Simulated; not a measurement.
# BaS: B_T against temperature, fitted and tested on a withheld row

System: BaS, 1 Ba and 1 S in the cell, space group Fm-3m. Cell as run: a = 4.497, b = 4.497, c = 4.497 Å, angles 60.0, 60.0, 60.0°, 2 atoms. From the study “Quasi-harmonic thermodynamics of BaS (Fm-3m)”.

Method: DFT PBE+D3(BJ), scalar-relativistic, plane waves, PAW. Settings shared by all rows: cutoff 487.2 eV, 8×8×8 k-mesh, fixed occupations, 4×4×4 q-mesh. The program's warnings: thermal expansion settings.

Quasi-harmonic; a, b, c are the run's own cell vectors.

Computed values, one withheld:

```
temperature (K)  B_T (GPa)
              0      44.19
             50      44.07
            100      43.64
            150      43.12
            200      42.58
            250      42.02
         298.15      41.48
            300      41.46
            350      40.89
            400      40.30
            450      39.71
            500      39.12
            550      38.51
            600      37.90
            650          ?
            700      36.65
            750      36.01
            800      35.37
```

In doubt: the dispersion correction can have small steps in the geometry for these elements, which bears on fits and elastic values.

Q: Fit the rows given and predict the B_T at temperature = 650 K.

**Law.** Once most modes are excited, both the growth of the volume and the vibrations' own part of the curvature go almost in proportion to T, so B_T is close to a straight line. Only rows from 300 K up are used. In symbols, B_T = c0 + c1 τ, τ = T/100 K, with B_T in GPa.

**Fit.** Least squares on 10 rows: the means are 5.4 for τ and 38.592 for the value; the sums about the means are Sxx = 26.4 and Sxy = -32.188. So c1 = Sxy/Sxx = -1.2192 and c0 = 38.592 − c1 × 5.4 = 45.1759.

```
temperature (K)    τ  computed     fit  computed − fit
            300    3     41.46  41.518          -0.058
            350  3.5     40.89  40.909          -0.019
            400    4     40.30  40.299           0.001
            450  4.5     39.71  39.689           0.021
            500    5     39.12  39.080           0.040
            550  5.5     38.51  38.470           0.040
            600    6     37.90  37.861           0.039
            700    7     36.65  36.642           0.008
            750  7.5     36.01  36.032          -0.022
            800    8     35.37  35.422          -0.052
```

The modulus falls by 1.22 GPa for each 100 K, 2.9 % of its value at 300 K.

**Prediction.** At temperature = 650 K, τ = 6.5, so the law predicts 37.251 GPa. The computed value is 37.28 GPa, 0.029 above the prediction (0.1 % of it). The row lies between fitted rows, so this is an interpolation. The miss is about equal to the rms residual of the fit, 0.035.

Cost of the run (DFPT phonons and thermal expansion, PBE+D3(BJ), BaS, 2 atoms, k-mesh 8×8×8, cutoff 487.2 eV, q-mesh 4×4×4): 8.9 min of wall time on 4 threads of Arm Neoverse V2, shared host.

[Logs are printed without paths, hosts, clocks, repeated set-up lines and the standing remarks that a program may print on its own settings, such as how far it seeks lower states.]

[Hosts, paths, dates, database ids (printed as entryN), source tags and the programs' standing remarks are cut or masked in the printed files.]

[A step with changed settings may run another functional than the one named; its input shows which.]

[Pressures of single members of a volume series are the stress at the run's cutoff; with an incomplete basis they can lie off −dE/dV of the same runs, and they are not shown converged.]
